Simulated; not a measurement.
Records of electronic-structure calculations.

## ZnGeP2 (P-4m2): phonons and vibrational spectra

Symmetry: P-4m2, No. 115, tetragonal system. Conventional cell: a = 3.770 Å, b = 3.770 Å, c = 5.392 Å, α = 90.00°, β = 90.00°, γ = 90.00°. Nearest to Zn lie 4 P at 2.30 Å. Ge has 4 P at 2.34 Å nearest. Nearest to P lie 2 Zn at 2.30 Å and 2 Ge at 2.34 Å. Farther neighbours are not listed.

| Property | Result |
| --- | --- |
| method | DFT LDA, scalar-relativistic, plane waves, PAW |
| program | unnamed code |
| settings of one run | cutoff 420 eV, 8×8×6 k-mesh, Gaussian occupations, smearing width 0.01 eV |
| cost | 4 runs, 3.2 min in all on 4 threads of Arm Neoverse N1, shared host (the runs of this entry) |
| notes | These are harmonic frequencies at zero temperature: anharmonic shifts, linewidths and thermal expansion are left out. |
| space group after relaxation (within 0.01 Å) | P-4m2 |
| volume per atom | 19.2 Å³ |
| gap on the k-mesh | 0.114 eV |
| highest optical mode at the zone centre (no LO-TO term) | 381 cm⁻¹ |
| lowest optical zone-centre mode | 93.7 cm⁻¹ |
| imaginary modes at Γ (the only wavevector solved) | none |

The structure is stable against zone-centre distortions, since no mode there is imaginary; runs at other wavevectors are not part of this account. Without the field, the optical modes at Γ span 94 to 381 cm⁻¹.

[Hosts, paths, dates, database ids (printed as entryN), source tags and the programs' standing remarks are cut or masked in the printed files.]
